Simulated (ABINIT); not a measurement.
# Au (Gold): vibrational entropy S against temperature, fitted and tested on a withheld row

The database entry behind the starting cell differs from later determinations by our own check (0.1 to 0.3 % short, probably kX units), so it need not match the best structure at ambient conditions.

System: Au (Gold), 1 Au in the cell, space group Fm-3m. Cell as run: a = 2.860, b = 2.860, c = 2.860 Å, angles 60.0, 60.0, 60.0°, 1 atoms. From the study “Au (Gold): phonons and their coupling to the electrons”.

Method: DFT LDA, scalar-relativistic, plane waves, PseudoDojo norm-conserving pseudopotentials (ABINIT 10.8.3). Settings shared by all rows: cutoff 32 Ha, 12×12×12 k-mesh, nonlocal form Legendre, Gaussian occupations, smearing width 0.01 Ha, 4×4×4 q-mesh, DOS mesh 19×19×19. These meshes don't fix the electron-phonon coupling of Au (Gold): λ on the q mesh runs from 0.16 to 0.19 with the way of summing, weak coupling throughout. The base run prints -1.7 GPa, mostly the error of a finite basis; the relaxation, with a smoothed and higher cutoff, had brought the cell to rest. An error of this size shows a cutoff that is short for these files. These are harmonic frequencies at zero temperature: anharmonic shifts and linewidths and thermal expansion are left out. Spin-orbit coupling is left out, which can matter for the heavy elements here.

Harmonic thermodynamic functions per atom, summed over the density of states scaled to three modes an atom; melting is ignored.

Computed values, one withheld:

```csv
temperature (K),vibrational entropy S (J/mol-atom/K)
0,0.00
50,9.12
100,21.78
200,37.61
300,47.44
400,54.52
500,60.03
600,?
700,68.39
800,71.71
900,74.64
1000,77.26
```

Q: Fit the rows given and predict the vibrational entropy S at temperature = 600 K.

**Law.** At high temperature the harmonic entropy is S = 3R [ln(T/θ₀) + 1] + b/T², with kθ₀ the geometric mean of ħω, so S − 3R ln T is a straight line in 1/T² (3R = 24.943 J/(mol K), T in K). Only rows from 300 K up are used. In symbols, S − 3R ln T = c0 + c1 (10⁴/T²), with vibrational entropy S in J/mol-atom/K.

**Fit.** Least squares on 7 rows: the means are 0.0388556 for 10⁴/T² and -94.9805 for S − 3R ln T; the sums about the means are Sxx = 0.00819644 and Sxy = 0.0169804. So c1 = Sxy/Sxx = 2.0717 and c0 = -94.9805 − c1 × 0.0388556 = -95.061.

```csv
temperature (K),10⁴/T²,S − 3R ln T,computed,fit,computed − fit
300,0.11111,-94.8317,47.44,47.441,-0.001
400,0.0625,-94.9275,54.52,54.516,0.004
500,0.04,-94.9835,60.03,60.035,-0.005
700,0.020408,-95.0162,68.39,68.387,0.003
800,0.015625,-95.0269,71.71,71.708,0.002
900,0.012346,-95.0349,74.64,74.639,0.001
1000,0.01,-95.0429,77.26,77.263,-0.003
```

The intercept is 3R (1 − ln θ₀), so θ₀ = exp(1 − c0/3R) = 123 K, or 85.4 cm⁻¹.

**Prediction.** At temperature = 600 K, 10⁴/T² = 0.027778, the fit gives S − 3R ln T = -95.0035, so the law predicts 64.558 J/mol-atom/K. The computed value is 64.56 J/mol-atom/K, within one unit of its last digit of the prediction. The row lies between fitted rows, so this is an interpolation.

Measured cost of this study's runs, whether or not they are used above (ABINIT, LDA, Au, 1 atom, k-mesh 12×12×12, cutoff 32 Ha), on shared hosts:

| run | q-mesh | hardware | wall time |
| --- | --- | --- | --- |
| single point | – | 8 MPI ranks of AMD EPYC 9B14 (Zen 4) | 5.7 s |
| phonons by linear response | 4×4×4 | 8 MPI ranks of AMD EPYC 9B14 (Zen 4) | 17 min |
| phonon density of states | 4×4×4 | 1 thread of AMD EPYC 9B14 (Zen 4) | 0.73 s |

Each time is that of one step. Some steps read the files of earlier runs, which need not all be listed here.

[Host names and launcher messages were left out of these logs when they were recorded.]

[Logs are printed without paths, hosts, clocks, repeated set-up lines and the standing remarks that a program may print on its own settings, such as how far it seeks lower states.]

[Hosts, paths, dates, database ids (printed as entryN), source tags and the programs' standing remarks are cut or masked in the printed files.]
